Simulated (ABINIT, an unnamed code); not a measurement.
**CaC2 (C2/c): G0W0 on several meshes in ABINIT**

How does the mesh move the gap of CaC2 (C2/c)?

Program: ABINIT 10.8.3. Level of theory: PBEsol and many-body steps on it, plane waves. Results are calculated unless marked as measured.

### Step 1. The starting structure

Symmetry: C2/c, No. 15, monoclinic system. Conventional cell: a = 6.596 Å, b = 4.163 Å, c = 7.384 Å, α = 90.00°, β = 107.32°, γ = 90.00°. Ca has 8 C at 2.57 to 2.80 Å nearest. Nearest to C lie 1 C at 1.25 Å and 4 Ca at 2.57 to 2.80 Å. Farther neighbours are not listed.

The cell and positions are those that the Materials Project relaxed with its own functionals (PBE, PBE+U or r2SCAN), kept fixed.

### Step 2. Empty states on the mesh, 4×4×2 mesh, 336 bands

This step: ABINIT 10.8.3; DFT, PBEsol, plane waves, norm-conserving pseudopotentials.

The sums over transitions need many empty states on a uniform mesh; this step solves for them.

Input file run.abi:

```
acell 3*1.0 Angstrom
rprim 
  3.297827767800 -2.081286146600 0.000000000000
  3.297827767800 2.081286146600 0.000000000000
  -2.197991370000 0.000000000000 7.049379776000
ntypat 2
znucl 20 6
natom 6
typat 1 1 2 2 2 2
xred 
  0.174515950000 0.825484050000 0.750000000000
  0.825484050000 0.174515950000 0.250000000000
  0.420705100000 0.139672800000 0.560116910000
  0.860327200000 0.579294900000 0.939883090000
  0.139672800000 0.420705100000 0.060116910000
  0.579294900000 0.860327200000 0.439883090000
pp_dirpath "pseudos"
pseudos "Ca.upf, C.upf"
ecut 37
ngkpt 4 4 2
nshiftk 1
shiftk 0 0 0
kptopt 1
chksymbreak 0
iscf -2
irdden 1
istwfk *1
nband 336
nbdbuf 30
tolwfr 1e-09
nstep 60
prtvol 0
indata_prefix "in"
outdata_prefix "out"
tmpdata_prefix "tmp"
```

Command:

```console
> OMP_NUM_THREADS=1 mpirun -n 8 abinit run.abi > log
```

Numbers of over 12 decimals in the logs are rounded to 6 here.

What it wrote:

```text
.Version 10.8.3 of ABINIT. v10.8.2 released Aug 2026.

 Symmetries : space group C2/c (# 15); Bravais mC (1-face-center monocl.)
[... echo of the input left out ...]
== DATASET  1 ==================================================================
-   mpi_nproc: 8, omp_nthreads: 1 (-1 if OMP is not activated)

--- !DatasetInfo
iteration_state: {dtset: 1, }
dimensions: {natom: 6, nkpt: 14, mband: 336, nsppol: 1, nspinor: 1, nspden: 1, mpw: 7050, }
cutoff_energies: {ecut:  37.0, pawecutdg:  -1.0, }
[...]
4.28083    4.28469    4.29369    4.29965    4.33664    4.33834    4.35297    4.35911
   4.37477    4.39440    4.39649    4.40541    4.42869    4.44793    4.46456    4.47558
 prteigrs : prtvol=0 or 1, do not print more k-points.

== END DATASET(S) ==============================================================
================================================================================

 -outvars: echo values of variables after computation  --------
            nband         336
             nkpt          14
          spgroup          15
 [... the other variables as echoed above ...]

 Calculation completed.
```

The job ended after 3.6 min (8 MPI ranks of Intel Xeon 6975P-C (Granite Rapids), shared host; peak memory 1.2 GiB; 29 min of CPU time).

Numbers from this step:

| Property | Result |
| --- | --- |
| gap | 1.892 eV |
| k of the valence top | -0.25, 0.25, 0 |
| k of the conduction bottom | 0.5, 0.5, 0 |
| least direct gap | 2.592 eV |
| k points computed | 14 |
| lowest point of the top converged band, above the valence top | 108.7008 eV |

On this mesh the gap is 1.892 eV.

The density comes from a self-consistent run that is not shown.

### Step 3. Screening, 4×4×2 mesh, 135 bands, screening to 141.5 eV

The RPA dielectric matrix is built and inverted for each q.

This step: RPA screening on PBEsol, plane waves, norm-conserving pseudopotentials.

Edit run.abi of step 2 so:

```diff
@@ -24,10 +24,11 @@
 chksymbreak 0
-iscf -2
-irdden 1
 istwfk *1
-nband 336
-nbdbuf 30
-tolwfr 1e-09
-nstep 60
-prtvol 0
+occopt 1
+irdwfk 1
+optdriver 3
+nband 135
+ecuteps 5.2
+inclvkb 2
+awtr 1
+symchi 1
 indata_prefix "in"
```

What it wrote:

```text
.Version 10.8.3 of ABINIT. v10.8.2 released Aug 2026.

 Symmetries : space group C2/c (# 15); Bravais mC (1-face-center monocl.)
[... echo of the input left out ...]
== DATASET  1 ==================================================================
-   mpi_nproc: 8, omp_nthreads: 1 (-1 if OMP is not activated)

--- !DatasetInfo
iteration_state: {dtset: 1, }
dimensions: {natom: 6, nkpt: 14, mband: 135, nsppol: 1, nspinor: 1, nspden: 1, mpw: 7050, }
cutoff_energies: {ecut:  37.0, pawecutdg:  -1.0, }
electrons: {nelect:   3.60000000E+01, charge:   0.00000000E+00, occopt:   1.00000000E+00, tsmear:   1.00000000E-02, }

 SCREENING: Calculation of the susceptibility and dielectric matrices

 Based on a program developped by R.W. Godby, V. Olevano, G. Onida, and L. Reining.
 Incorporated in ABINIT by V. Olevano, G.-M. Rignanese, and M. Torrent.
.Using double precision arithmetic ; gwpc =  8

[... cell and pseudopotentials left out ...]
--------------------------------------------------------------------------------

 ==== K-mesh for the wavefunctions ====
 Number of points in the irreducible wedge :    14
[... list of points left out ...]
 Together with  4 symmetry operations and time-reversal symmetry
 yields    32 points in the full Brillouin Zone.

 ==== Q-mesh for the screening function ====
 Number of points in the irreducible wedge :    14
[... list of points left out ...]
 Together with  4 symmetry operations and time-reversal symmetry
 yields    32 points in the full Brillouin Zone.

 setmesh: FFT mesh size selected  =    27x   27x   54
          total number of points  =        39366

 vcoul_init : cutoff-mode = AUXILIARY_FUNCTION
 q-points for optical limit:   1
     1)      0.000010    0.000020    0.000030

- screening: taking advantage of time-reversal symmetry
- Maximum band index for partially occupied states nbvw = 18
- Remaining bands to be divided among processors   nbcw = 117
- Number of bands treated by each node ~14

 Number of electrons calculated from density =   36.0000; Expected =   36.0000
 average of density, n =  0.055127
 r_s =    1.6300
 omega_plasma =   22.6484 [eV]

 calculating chi0 at frequencies [eV] :
  1    0.000000E+00    0.000000E+00
  2    0.000000E+00    2.264844E+01

--------------------------------------------------------------------------------
  q-point number  1        q = ( 0.000000, 0.000000, 0.000000) [r.l.u.]
--------------------------------------------------------------------------------
[... chi0 elements left out ...]
 For q-point:  0.000010 0.000020 0.000030
  dielectric constant =   3.8358
  dielectric constant without local fields =   4.6478

  Average fulfillment of the sum rule on Im[epsilon] for q-point    1 :     68.03  [%]
[... wings left out ...]
  q-point number  2        q = ( 0.250000, 0.000000, 0.000000) [r.l.u.]
--------------------------------------------------------------------------------
[... chi0 elements left out ...]
  Average fulfillment of the sum rule on Im[epsilon] for q-point    2 :     73.53  [%]

 [... 12 further q-points ...]
```

Wall time 73 s (8 MPI ranks); peak memory 3.4 GiB.

This step gave:

```yaml
eps_infinity_with_local_fields_on_this_mesh_along_the_program_s_q_direction: 3.836
the_same_without_local_fields: 4.648
plasma_frequency: 22.65 eV
plane_waves_in_the_screening_matrix: 363
```

Local fields lower ε∞ by 17 %. On a Γ-centred mesh this coarse the value itself is usually too large, while a short band sum pulls it down.

### Step 4. 4×4×2

The self-energy is evaluated for the states that the input lists, and the levels follow from it, in one-shot runs by the linearised quasiparticle equation.

This step: G0W0 on PBEsol, plane waves, norm-conserving pseudopotentials.

Edit run.abi of step 3 so:

```diff
@@ -27,8 +27,19 @@
 irdwfk 1
-optdriver 3
+optdriver 4
 nband 135
+gwcalctyp 0
+ecutsigx 37
+symsigma 1
+nkptgw 3
+kptgw 
+  -0.2500000000 0.2500000000 0.0000000000
+  0.5000000000 0.5000000000 0.0000000000
+  0.0000000000 0.0000000000 0.0000000000
+bdgw 
+  17 20
+  17 20
+  17 20
 ecuteps 5.2
-inclvkb 2
-awtr 1
-symchi 1
+irdscr 1
+ppmodel 1
 indata_prefix "in"
```

What it wrote:

```text
.Version 10.8.3 of ABINIT. v10.8.2 released Aug 2026.

 Symmetries : space group C2/c (# 15); Bravais mC (1-face-center monocl.)
[... echo of the input left out ...]
== DATASET  1 ==================================================================
-   mpi_nproc: 8, omp_nthreads: 1 (-1 if OMP is not activated)

--- !DatasetInfo
iteration_state: {dtset: 1, }
dimensions: {natom: 6, nkpt: 14, mband: 135, nsppol: 1, nspinor: 1, nspden: 1, mpw: 7050, }
cutoff_energies: {ecut:  37.0, pawecutdg:  -1.0, }
electrons: {nelect:   3.60000000E+01, charge:   0.00000000E+00, occopt:   1.00000000E+00, tsmear:   1.00000000E-02, }

 SIGMA: Calculation of the GW corrections

 Based on a program developped by R.W. Godby, V. Olevano, G. Onida, and L. Reining.
 Incorporated in ABINIT by V. Olevano, G.-M. Rignanese, and M. Torrent.
.Using double precision arithmetic ; gwpc =  8

[... cell and pseudopotentials left out ...]
--------------------------------------------------------------------------------

 ==== K-mesh for the wavefunctions ====
 Number of points in the irreducible wedge :    14
[... list of points left out ...]
 Together with  4 symmetry operations and time-reversal symmetry
 yields    32 points in the full Brillouin Zone.

 ==== Q-mesh for screening function ====
 Number of points in the irreducible wedge :    14
[... list of points left out ...]
 Together with  4 symmetry operations and time-reversal symmetry
 yields    32 points in the full Brillouin Zone.

 vcoul_init : cutoff-mode = AUXILIARY_FUNCTION
 q-points for optical limit:   1
     1)      0.000010    0.000020    0.000030
 setmesh: FFT mesh size selected  =    45x   45x   80
          total number of points  =       162000

 Number of electrons calculated from density =   36.0000; Expected =   36.0000
 average of density, n =  0.055127
 r_s =    1.6300
 omega_plasma =   22.6484 [eV]

 === KS Band Gaps ===
  >>>> For spin  1
   Minimum direct gap =   2.5918 [eV], located at k-point      :   0.5000  0.5000  0.0000
   Fundamental gap    =   1.8920 [eV], Top of valence bands at :  -0.2500  0.2500  0.0000
                                       Bottom of conduction at :   0.5000  0.5000  0.0000
 SIGMA fundamental parameters:
 PLASMON POLE MODEL  1
 number of plane-waves for SigmaX                 7007
 number of plane-waves for SigmaC and W            363
 number of plane-waves for wavefunctions          7007
 number of bands                                   135
 number of independent spin polarizations            1
 number of spinorial components                      1
 number of k-points in IBZ                          14
 number of q-points in IBZ                          14
 number of symmetry operations                       4
 number of k-points in BZ                           32
 number of q-points in BZ                           32
 number of frequencies for dSigma/dE                 9
 frequency step for dSigma/dE [eV]                0.25
 number of omega for Sigma on real axis              0
 max omega for Sigma on real axis  [eV]           0.00
 zcut for avoiding poles [eV]                     0.10

 EPSILON^-1 parameters (SCR file):
 dimension of the eps^-1 matrix on file            363
 dimension of the eps^-1 matrix used               363
 number of plane-waves for wavefunctions          7007
 number of bands                                   135
 number of q-points in IBZ                          14
 number of frequencies                               2
 number of real frequencies                          1
 number of imag frequencies                          1

 matrix elements of self-energy operator (all in [eV])

 Perturbative Calculation

--- !SelfEnergy_ee
iteration_state: {dtset: 1, }
kpoint     : [  -0.250,    0.250,    0.000, ]
spin       : 1
KS_gap     :    4.182
QP_gap     :    6.362
Delta_QP_KS:    2.180
data: !SigmaeeData |
     Band     E0 <VxcDFT>   SigX SigC(E0)      Z dSigC/dE  Sig(E)    E-E0       E
       17   2.215 -14.219 -18.194   3.028   0.777  -0.287 -14.956  -0.737   1.478
       18   2.598 -14.613 -18.591   3.111   0.777  -0.287 -15.287  -0.674   1.924
       19   6.780 -12.227  -6.836  -3.527   0.808  -0.238 -10.721   1.506   8.285
       20   7.168 -12.344  -6.782  -3.682   0.807  -0.240 -10.827   1.517   8.685

--- !SelfEnergy_ee
iteration_state: {dtset: 1, }
kpoint     : [   0.500,    0.500,    0.000, ]
spin       : 1
KS_gap     :    2.592
QP_gap     :    4.640
Delta_QP_KS:    2.048
data: !SigmaeeData |
     Band     E0 <VxcDFT>   SigX SigC(E0)      Z dSigC/dE  Sig(E)    E-E0       E
       17   1.801 -14.042 -18.383   3.325   0.774  -0.292 -14.828  -0.787   1.014
       18   1.898 -13.829 -18.124   3.230   0.776  -0.288 -14.656  -0.827   1.071
[...]
--- !SelfEnergy_ee
iteration_state: {dtset: 1, }
kpoint     : [   0.000,    0.000,    0.000, ]
spin       : 1
KS_gap     :    3.505
QP_gap     :    5.729
Delta_QP_KS:    2.224
data: !SigmaeeData |
     Band     E0 <VxcDFT>   SigX SigC(E0)      Z dSigC/dE  Sig(E)    E-E0       E
[...]
18   2.194 -13.944 -16.710   1.842   0.783  -0.277 -14.667  -0.723   1.471
       19   5.699 -11.718  -6.543  -3.336   0.816  -0.226 -10.218   1.500   7.199
       20   6.553 -12.815  -7.266  -3.446   0.810  -0.235 -11.111   1.704   8.256

== END DATASET(S) ==============================================================
================================================================================

 -outvars: echo values of variables after computation  --------
           etotal      0.0000000000E+00
            nband         135
             nkpt          14
          spgroup          15
 [... the other variables as echoed above ...]

 Calculation completed.
```

It took 18 s on 8 MPI ranks; peak memory 3 GiB.

This step gave:

- G0W0 gap on the points computed: 3.787 eV
- starting gap on the mesh: 1.892 eV
- k of the valence top: -0.25, 0.25, 0
- k of the conduction bottom: 0.5, 0.5, 0
- Z at the valence top: 0.777
- Z at the conduction bottom: 0.822
- least direct G0W0 gap on the computed points: 4.640 eV

The gap on the mesh goes from 1.89 eV to 3.79 eV, a correction of +1.89 eV.

### Step 5. Empty states on the mesh, 6×6×4 mesh, 147 bands

This step: DFT, PBEsol, plane waves, norm-conserving pseudopotentials.

Edit run.abi of step 4 so:

```diff
@@ -19,3 +19,3 @@
 ecut 37
-ngkpt 4 4 2
+ngkpt 6 6 4
 nshiftk 1
@@ -24,22 +24,10 @@
 chksymbreak 0
+iscf -2
+irdden 1
 istwfk *1
-occopt 1
-irdwfk 1
-optdriver 4
-nband 135
-gwcalctyp 0
-ecutsigx 37
-symsigma 1
-nkptgw 3
-kptgw 
-  -0.2500000000 0.2500000000 0.0000000000
-  0.5000000000 0.5000000000 0.0000000000
-  0.0000000000 0.0000000000 0.0000000000
-bdgw 
-  17 20
-  17 20
-  17 20
-ecuteps 5.2
-irdscr 1
-ppmodel 1
+nband 147
+nbdbuf 12
+tolwfr 1e-09
+nstep 60
+prtvol 0
 indata_prefix "in"
```

What it wrote:

```text
.Version 10.8.3 of ABINIT. v10.8.2 released Aug 2026.

 Symmetries : space group C2/c (# 15); Bravais mC (1-face-center monocl.)
[... echo of the input left out ...]
== DATASET  1 ==================================================================
-   mpi_nproc: 8, omp_nthreads: 1 (-1 if OMP is not activated)

--- !DatasetInfo
iteration_state: {dtset: 1, }
dimensions: {natom: 6, nkpt: 47, mband: 147, nsppol: 1, nspinor: 1, nspden: 1, mpw: 7050, }
cutoff_energies: {ecut:  37.0, pawecutdg:  -1.0, }
[...]
2.10787    2.13260    2.14114    2.15770    2.18458    2.20564    2.21030    2.21554
   2.23021    2.23878    2.27793    2.27956    2.30337    2.31055    2.31327    2.33262
   2.33831    2.36981    2.38157
 prteigrs : prtvol=0 or 1, do not print more k-points.

== END DATASET(S) ==============================================================
================================================================================

 -outvars: echo values of variables after computation  --------
            nband         147
             nkpt          47
          spgroup          15
 [... the other variables as echoed above ...]

 Calculation completed.
```

It took 2.6 min on 8 MPI ranks; peak memory 1.5 GiB; 21 min of CPU time.

This step gave:

* gap: 1.916 eV
* k of the valence top: -0.3333, 0.1667, 0
* k of the conduction bottom: 0.5, 0.5, 0
* least direct gap: 2.592 eV
* k points computed: 47
* lowest point of the top converged band, above the valence top: 56.8337 eV

On this mesh the gap is 1.916 eV.

### Step 6. Screening, 6×6×4 mesh, 135 bands, screening to 141.5 eV

This step: RPA screening on PBEsol, plane waves, norm-conserving pseudopotentials.

Edit run.abi of step 5 so:

```diff
@@ -24,10 +24,11 @@
 chksymbreak 0
-iscf -2
-irdden 1
 istwfk *1
-nband 147
-nbdbuf 12
-tolwfr 1e-09
-nstep 60
-prtvol 0
+occopt 1
+irdwfk 1
+optdriver 3
+nband 135
+ecuteps 5.2
+inclvkb 2
+awtr 1
+symchi 1
 indata_prefix "in"
```

What it wrote:

```text
.Version 10.8.3 of ABINIT. v10.8.2 released Aug 2026.

 Symmetries : space group C2/c (# 15); Bravais mC (1-face-center monocl.)
[... echo of the input left out ...]
== DATASET  1 ==================================================================
-   mpi_nproc: 8, omp_nthreads: 1 (-1 if OMP is not activated)

--- !DatasetInfo
iteration_state: {dtset: 1, }
dimensions: {natom: 6, nkpt: 47, mband: 135, nsppol: 1, nspinor: 1, nspden: 1, mpw: 7050, }
cutoff_energies: {ecut:  37.0, pawecutdg:  -1.0, }
electrons: {nelect:   3.60000000E+01, charge:   0.00000000E+00, occopt:   1.00000000E+00, tsmear:   1.00000000E-02, }

 SCREENING: Calculation of the susceptibility and dielectric matrices

 Based on a program developped by R.W. Godby, V. Olevano, G. Onida, and L. Reining.
 Incorporated in ABINIT by V. Olevano, G.-M. Rignanese, and M. Torrent.
.Using double precision arithmetic ; gwpc =  8

[... cell and pseudopotentials left out ...]
--------------------------------------------------------------------------------

 ==== K-mesh for the wavefunctions ====
 Number of points in the irreducible wedge :    47
[... list of points left out ...]
 Together with  4 symmetry operations and time-reversal symmetry
 yields   144 points in the full Brillouin Zone.

 ==== Q-mesh for the screening function ====
 Number of points in the irreducible wedge :    47
[... list of points left out ...]
 Together with  4 symmetry operations and time-reversal symmetry
 yields   144 points in the full Brillouin Zone.

 setmesh: FFT mesh size selected  =    27x   27x   54
          total number of points  =        39366

 vcoul_init : cutoff-mode = AUXILIARY_FUNCTION
 q-points for optical limit:   1
     1)      0.000010    0.000020    0.000030

- screening: taking advantage of time-reversal symmetry
- Maximum band index for partially occupied states nbvw = 18
- Remaining bands to be divided among processors   nbcw = 117
- Number of bands treated by each node ~14

 Number of electrons calculated from density =   36.0000; Expected =   36.0000
 average of density, n =  0.055127
 r_s =    1.6300
 omega_plasma =   22.6484 [eV]

 calculating chi0 at frequencies [eV] :
  1    0.000000E+00    0.000000E+00
  2    0.000000E+00    2.264844E+01

--------------------------------------------------------------------------------
  q-point number  1        q = ( 0.000000, 0.000000, 0.000000) [r.l.u.]
--------------------------------------------------------------------------------
[... chi0 elements left out ...]
 For q-point:  0.000010 0.000020 0.000030
  dielectric constant =   3.8051
  dielectric constant without local fields =   4.6083

  Average fulfillment of the sum rule on Im[epsilon] for q-point    1 :     68.04  [%]
[... wings left out ...]
  q-point number  2        q = ( 0.166667, 0.000000, 0.000000) [r.l.u.]
--------------------------------------------------------------------------------
[... chi0 elements left out ...]
  Average fulfillment of the sum rule on Im[epsilon] for q-point    2 :     76.72  [%]

 [... 45 further q-points ...]
```

Run time: 15 min. Hardware: 8 MPI ranks; peak memory 9.6 GiB.

This step gave:

| Item | Value |
| --- | --- |
| ε∞ with local fields, on this mesh, along the program's q direction | 3.805 |
| the same without local fields | 4.608 |
| plasma frequency | 22.65 eV |
| plane waves in the screening matrix | 363 |

(Part 1 of 2 ends here.)

[Paths, hosts, dates, memory and timing lines, banners, echoed tables and standing remarks are left out of the program output.]

[Logs are printed without paths, hosts, clocks, repeated set-up lines and the standing remarks that a program may print on its own settings, such as how far it seeks lower states.]

[Runs of the session that timed out or met a known fault of the program may be left out.]

[Hosts, paths, dates, database ids (printed as entryN), source tags and the programs' standing remarks are cut or masked in the printed files.]

[G0W0 gaps are taken among the corrected bands and points alone; a level outside them can change the order at an edge.]

[Where the unnamed code stands beside ABINIT at settings called matched, ABINIT's density can come from a denser mesh and the files from another edition; pairs whose starting gaps differed by over 0.03 eV were left out, so agreement reads better than it is.]
